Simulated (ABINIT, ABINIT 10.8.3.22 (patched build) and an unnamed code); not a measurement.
**Do two plane-wave codes agree on LiHF2 (R-3m)?**

At matched settings, how closely do two programs agree for LiHF2 (R-3m)?

Calculated with ABINIT 10.8.3.22 (patched build) and the unnamed code; LDA and many-body steps on it, plane waves.

Report form: the programs' logs are mostly left out.

## (1) The starting structure

It takes space group R-3m (No. 166, trigonal). The conventional cell has a = 2.934 Å, b = 2.934 Å, c = 13.100 Å, α = 90.00°, β = 90.00°, γ = 120.00°. Nearest to Li lie 6 F at 1.99 Å. Nearest to H lie 2 F at 1.14 Å. F has 1 H at 1.14 Å and 3 Li at 1.99 Å nearest. Farther neighbours and most contacts between anions are not listed.

As a file:

```cif
data_structure
_symmetry_space_group_name_H-M 'R-3m:H'
_symmetry_Int_Tables_number 166
_cell_length_a 2.9340
_cell_length_b 2.9340
_cell_length_c 13.1001
_cell_angle_alpha 90.000
_cell_angle_beta 90.000
_cell_angle_gamma 120.000
_cell_volume 97.66
loop_
_atom_site_label
_atom_site_type_symbol
_atom_site_symmetry_multiplicity
_atom_site_Wyckoff_symbol
_atom_site_fract_x
_atom_site_fract_y
_atom_site_fract_z
_atom_site_occupancy
Li1 Li 3 a 0.00000 0.00000 0.00000 1
H1 H 3 b 0.66667 0.33333 0.83333 1
F1 F 6 c 0.66667 0.33333 0.74664 1
```

The cell and positions are those that the Materials Project relaxed with its own functionals (PBE, PBE+U or r2SCAN), kept fixed.

## (2) Empty states on the mesh, 4×4×4 mesh, 67 bands

This step: ABINIT 10.8.3.22 (patched build); DFT, LDA, plane waves, norm-conserving pseudopotentials.

The sums over transitions need many empty states on a uniform mesh; this step solves for them.

The input, run.abi:

```
acell 3*1.0 Angstrom
rprim 
  1.466983587415 0.846963369091 4.366688724100
  -1.466983587415 0.846963369091 4.366688724100
  0.000000000000 -1.693926738182 4.366688724100
ntypat 3
znucl 3 1 9
natom 4
typat 1 2 3 3
xred 
  0.000000000000 0.000000000000 0.000000000000
  0.500000000000 0.500000000000 0.500000000000
  0.413301880000 0.413301880000 0.413301880000
  0.586698120000 0.586698120000 0.586698120000
pp_dirpath "pseudos"
pseudos "Li.upf, H.upf, F.upf"
ecut 36
ngkpt 4 4 4
nshiftk 1
shiftk 0 0 0
kptopt 1
chksymbreak 0
iscf -2
irdden 1
istwfk *1
nband 67
nbdbuf 6
tolwfr 1e-09
nstep 60
prtvol 0
indata_prefix "in"
outdata_prefix "out"
tmpdata_prefix "tmp"
```

Command:

```bash
$ abinit run.abi > log
```

On 1 MPI rank of Arm Neoverse V1, shared host.

This step gave:

```
gap                                                           : 8.102 eV
k of the valence top                                          : 0.5, 0.5, 0.5
k of the conduction bottom                                    : 0, 0, 0
least direct gap                                              : 8.305 eV
k points computed                                             : 13
lowest point of the top converged band, above the valence top : 75.0071 eV
```

On this mesh the gap is 8.102 eV.

The density comes from a self-consistent run that is not shown.

## (3) Screening, 4×4×4 mesh, 30 bands, screening to 114.3 eV

The RPA dielectric matrix is built and inverted for each q.

This step: RPA screening on LDA, plane waves, norm-conserving pseudopotentials.

Edit run.abi of step 2 so:

```diff
@@ -22,10 +22,11 @@
 chksymbreak 0
-iscf -2
-irdden 1
 istwfk *1
-nband 67
-nbdbuf 6
-tolwfr 1e-09
-nstep 60
-prtvol 0
+occopt 1
+irdwfk 1
+optdriver 3
+nband 30
+ecuteps 4.2
+inclvkb 2
+awtr 1
+symchi 1
 indata_prefix "in"
```

Command:

```bash
$ abinit run.abi > log
```

Numbers from this step:

- ε∞ with local fields, on this mesh, along the program's q direction: 1.894
- the same without local fields: 1.972
- plasma frequency: 27.61 eV
- plane waves in the screening matrix: 97

Local fields lower ε∞ by 4 %.

## (4) ABINIT, norm-conserving, Godby-Needs plasmon pole

The self-energy is evaluated for the states that the input lists, and the levels follow from it, in one-shot runs by the linearised quasiparticle equation.

This step: G0W0 on LDA, plane waves, norm-conserving pseudopotentials.

Edit run.abi of step 3 so:

```diff
@@ -25,8 +25,17 @@
 irdwfk 1
-optdriver 3
+optdriver 4
 nband 30
+gwcalctyp 0
+ecutsigx 36
+symsigma 1
+nkptgw 2
+kptgw 
+  0.5000000000 0.5000000000 0.5000000000
+  0.0000000000 0.0000000000 0.0000000000
+bdgw 
+  8 11
+  8 11
 ecuteps 4.2
-inclvkb 2
-awtr 1
-symchi 1
+irdscr 1
+ppmodel 1
 indata_prefix "in"
```

Command:

```bash
$ abinit run.abi > log
```

Numbers from this step:

```
G0W0 gap on the points computed              : 12.98 eV
starting gap on the mesh                     : 8.102 eV
k of the valence top                         : 0.5, 0.5, 0.5
k of the conduction bottom                   : 0, 0, 0
Z at the valence top                         : 0.831
Z at the conduction bottom                   : 0.9
least direct G0W0 gap on the computed points : 13.23 eV
```

The gap on the mesh goes from 8.10 eV to 12.98 eV, a correction of +4.88 eV.

## (5) Screening, 4×4×4 mesh, 30 bands, screening to 114.3 eV

This step: RPA screening on LDA, plane waves, norm-conserving pseudopotentials.

Edit run.abi of step 4 so:

```diff
@@ -25,17 +25,14 @@
 irdwfk 1
-optdriver 4
+optdriver 3
 nband 30
-gwcalctyp 0
-ecutsigx 36
-symsigma 1
-nkptgw 2
-kptgw 
-  0.5000000000 0.5000000000 0.5000000000
-  0.0000000000 0.0000000000 0.0000000000
-bdgw 
-  8 11
-  8 11
 ecuteps 4.2
-irdscr 1
-ppmodel 1
+inclvkb 2
+awtr 1
+symchi 1
+gwcalctyp 2
+nfreqre 16
+freqremax 40 eV
+nfreqim 8
+spmeth 1
+nomegasf 120
 indata_prefix "in"
```

Command:

```bash
$ abinit run.abi > log
```

This step gave:

| Property | Result |
| --- | --- |
| ε∞ with local fields, on this mesh, along the program's q direction | 1.895 |
| the same without local fields | 1.972 |
| plasma frequency | 27.61 eV |
| plane waves in the screening matrix | 97 |

## (6) ABINIT, norm-conserving, contour deformation

This step: G0W0 on LDA, plane waves, norm-conserving pseudopotentials.

Edit run.abi of step 5 so:

```diff
@@ -25,14 +25,16 @@
 irdwfk 1
-optdriver 3
+optdriver 4
 nband 30
+gwcalctyp 2
+ecutsigx 36
+symsigma 1
+nkptgw 2
+kptgw 
+  0.5000000000 0.5000000000 0.5000000000
+  0.0000000000 0.0000000000 0.0000000000
+bdgw 
+  8 11
+  8 11
 ecuteps 4.2
-inclvkb 2
-awtr 1
-symchi 1
-gwcalctyp 2
-nfreqre 16
-freqremax 40 eV
-nfreqim 8
-spmeth 1
-nomegasf 120
+irdscr 1
 indata_prefix "in"
```

Command:

```bash
$ abinit run.abi > log
```

Hardware: 1 MPI rank.

Numbers from this step:

- G0W0 gap on the points computed: 12.96 eV
- starting gap on the mesh: 8.102 eV
- k of the valence top: 0.5, 0.5, 0.5
- k of the conduction bottom: 0, 0, 0
- Z at the valence top: 0.822
- Z at the conduction bottom: 0.895
- least direct G0W0 gap on the computed points: 13.21 eV

Against G0W0 in ABINIT (4×4×4 mesh, 30 bands, screening to 114.3 eV, Godby-Needs plasmon pole), the gap moves by −0.023 eV.

## (7) the unnamed code, norm-conserving, Godby-Needs plasmon pole

This step: unnamed code; G0W0 on LDA, plane waves, norm-conserving pseudopotentials.

Now the one-shot GW correction: screening in the RPA, then the self-energy of the levels asked for.

The input, input.yaml:

```yaml
crystal:
  lattice:
    - [1.4669835874, 0.8469633691, 4.3666887241]
    - [-1.4669835874, 0.8469633691, 4.3666887241]
    - [0.0, -1.6939267382, 4.3666887241]
  atoms:
    - { symbol: Li, position: [0.0, 0.0, 0.0] }
    - { symbol: H, position: [0.5, 0.5, 0.5] }
    - { symbol: F, position: [0.41330188, 0.41330188, 0.41330188] }
    - { symbol: F, position: [0.58669812, 0.58669812, 0.58669812] }
kpoints:
  mp_grid: { grid: [4, 4, 4] }
hamiltonian:
  xc: lda
  pseudopotentials: { kind: nc, accuracy: standard }
scf:
  occupations: { method: fixed }
gw:
  n_empty_bands: 21
  ecut_chi: 114.29
  qp_bands: [v2, c2]
  qp_kpoints: [[0.5, 0.5, 0.5], [0.0, 0.0, 0.0]]
  screening: { model: godby_needs }
  pair_densities: pseudo
  plasmon_pole_fit_frequency: 27.6119
basis:
  ecutwfc: 979.61
```

Command:

```bash
$ dft run input.yaml --threads 1 --pin off --max-ram 1382MiB --backend cpu --events-out ev --progress --plain --runs-dir out
```

Elapsed: 11 s, on 1 thread; peak memory 0.29 GiB.

Numbers from this step:

```yaml
g0w0_gap_on_the_points_computed: 13.00 eV
starting_gap_on_the_mesh: 8.102 eV
z_at_the_valence_top: 0.8312
z_at_the_conduction_bottom: 0.8996
k_of_the_valence_top: -0.5, -0.5, -0.5
k_of_the_conduction_bottom: 0, 0, 0
gap_by_the_linearised_equation: 13.05 eV
```

Against G0W0 in ABINIT (4×4×4 mesh, 30 bands, screening to 114.3 eV, Godby-Needs plasmon pole), the gap moves by +0.016 eV.

## (8) the unnamed code, PAW, contour deformation

This step: G0W0 on LDA, plane waves, PAW.

input.yaml, the sections that differ from step 7:

```yaml
hamiltonian:
  xc: lda
gw:
  n_empty_bands: 21
  ecut_chi: 114.29
  qp_bands: [v2, c2]
  qp_kpoints: [[0.5, 0.5, 0.5], [0.0, 0.0, 0.0]]
  screening: { model: contour_deformation }
# crystal, kpoints, scf: as in step 7
# basis: removed
```

Wall time 4.6 s (1 thread); peak memory 0.27 GiB.

This step gave:

* G0W0 gap on the points computed: 12.70 eV
* starting gap on the mesh: 8.083 eV
* Z at the valence top: 0.8197
* Z at the conduction bottom: 0.8952
* k of the valence top: -0.5, -0.5, -0.5
* k of the conduction bottom: 0, 0, 0
* gap by the linearised equation: 12.76 eV

Against G0W0 in ABINIT (4×4×4 mesh, 30 bands, screening to 114.3 eV, contour deformation), the gap moves by −0.267 eV.

## (9) the unnamed code, norm-conserving, contour deformation

This step: G0W0 on LDA, plane waves, norm-conserving pseudopotentials.

Edit input.yaml of step 8 so:

```diff
@@ -14,2 +14,3 @@
   xc: lda
+  pseudopotentials: { kind: nc, accuracy: standard }
 scf:
@@ -22 +23,4 @@
   screening: { model: contour_deformation }
+  pair_densities: pseudo
+basis:
+  ecutwfc: 979.61
```

The job ended after 11 s (1 thread; peak memory 0.27 GiB).

This step gave:

```
G0W0 gap on the points computed : 12.96 eV
starting gap on the mesh        : 8.102 eV
k of the valence top            : -0.5, -0.5, -0.5
k of the conduction bottom      : 0, 0, 0
gap by the linearised equation  : 13.04 eV
```

Against G0W0 in ABINIT (4×4×4 mesh, 30 bands, screening to 114.3 eV, contour deformation), the gap moves by −0.0002 eV.

## (10) Side by side

Times are wall times on the hardware named with each run, good to a factor of about two.

| run | mesh | bands | screening cutoff (eV) | DFT gap (eV) | gap on the mesh (eV) | direct (eV) | ε∞ used | time |
| --- | --- | --- | --- | --- | --- | --- | --- | --- |
| ABINIT, norm-conserving, Godby-Needs plasmon pole | 4×4×4 | 30 | 114.3 | 8.102 | 12.985 | 13.232 | 1.89 | - |
| ABINIT, norm-conserving, contour deformation | 4×4×4 | 30 | 114.3 | 8.102 | 12.962 | 13.207 | 1.89 | - |
| unnamed code, norm-conserving, Godby-Needs plasmon pole | 4×4×4 | 30 | 114.29 | 8.102 | 13.001 | - | 1.90 | 11 s |
| unnamed code, PAW, contour deformation | 4×4×4 | 30 | 114.29 | 8.083 | 12.695 | - | 1.91 | 4.6 s |
| unnamed code, norm-conserving, contour deformation | 4×4×4 | 30 | 114.29 | 8.102 | 12.962 | - | 1.90 | 11 s |

## (11) What came out

| Item | Value |
| --- | --- |
| ABINIT, norm-conserving, Godby-Needs plasmon pole | 12.985 eV |
| ABINIT, norm-conserving, contour deformation | 12.962 eV |
| unnamed code, norm-conserving, Godby-Needs plasmon pole | 13.001 eV |
| unnamed code, PAW, contour deformation | 12.695 eV |
| unnamed code, norm-conserving, contour deformation | 12.962 eV |
| known limits | not at the basis limit |

In words: unnamed code, norm-conserving, Godby-Needs plasmon pole lies +0.016 eV from ABINIT, norm-conserving, Godby-Needs plasmon pole; the starts differ by −0.001 eV and the shifts by +0.017 eV. The unnamed code solves the quasiparticle equation for its root while ABINIT linearises it; linearised, the unnamed code gives 13.055 eV, +0.070 eV from ABINIT. The unnamed code, PAW, contour deformation lies −0.267 eV from ABINIT, norm-conserving, contour deformation; the starts differ by −0.019 eV and the shifts by −0.248 eV. The unnamed code solves the quasiparticle equation for its root while ABINIT linearises it; linearised, the unnamed code gives 12.758 eV, −0.204 eV from ABINIT. The unnamed code, norm-conserving, contour deformation lies −0.0002 eV from ABINIT, norm-conserving, contour deformation; the starts differ by −0.001 eV and the shifts by +0.0004 eV. The unnamed code solves the quasiparticle equation for its root while ABINIT linearises it; linearised, the unnamed code gives 13.036 eV, +0.074 eV from ABINIT. Rows with PAW differ in potentials and in the treatment of core-valence exchange; only pairs with norm-conserving files and the same frequency model test the programs themselves. The unnamed code builds its density on the GW mesh itself and its time holds the whole chain; ABINIT read a density from a denser mesh. Bands and cutoff are finite, so the gap is not at the basis limit. The miss can reach some tenths of an eV and take either sign; the mesh is an error of its own. In the G0W0 runs levels were corrected at 2 k points alone, so a gap called «on the mesh» is the least over those, and an edge elsewhere would be missed.

[Paths, hosts, dates, memory and timing lines, banners, echoed tables and standing remarks are left out of the program output.]

[Logs are printed without paths, hosts, clocks, repeated set-up lines and the standing remarks that a program may print on its own settings, such as how far it seeks lower states.]

[Runs of the session that timed out or met a known fault of the program may be left out.]

[Hosts, paths, dates, database ids (printed as entryN), source tags and the programs' standing remarks are cut or masked in the printed files.]

[G0W0 gaps are taken among the corrected bands and points alone; a level outside them can change the order at an edge.]

[Where the unnamed code stands beside ABINIT at settings called matched, ABINIT's density can come from a denser mesh and the files from another edition; pairs whose starting gaps differed by over 0.03 eV were left out, so agreement reads better than it is.]
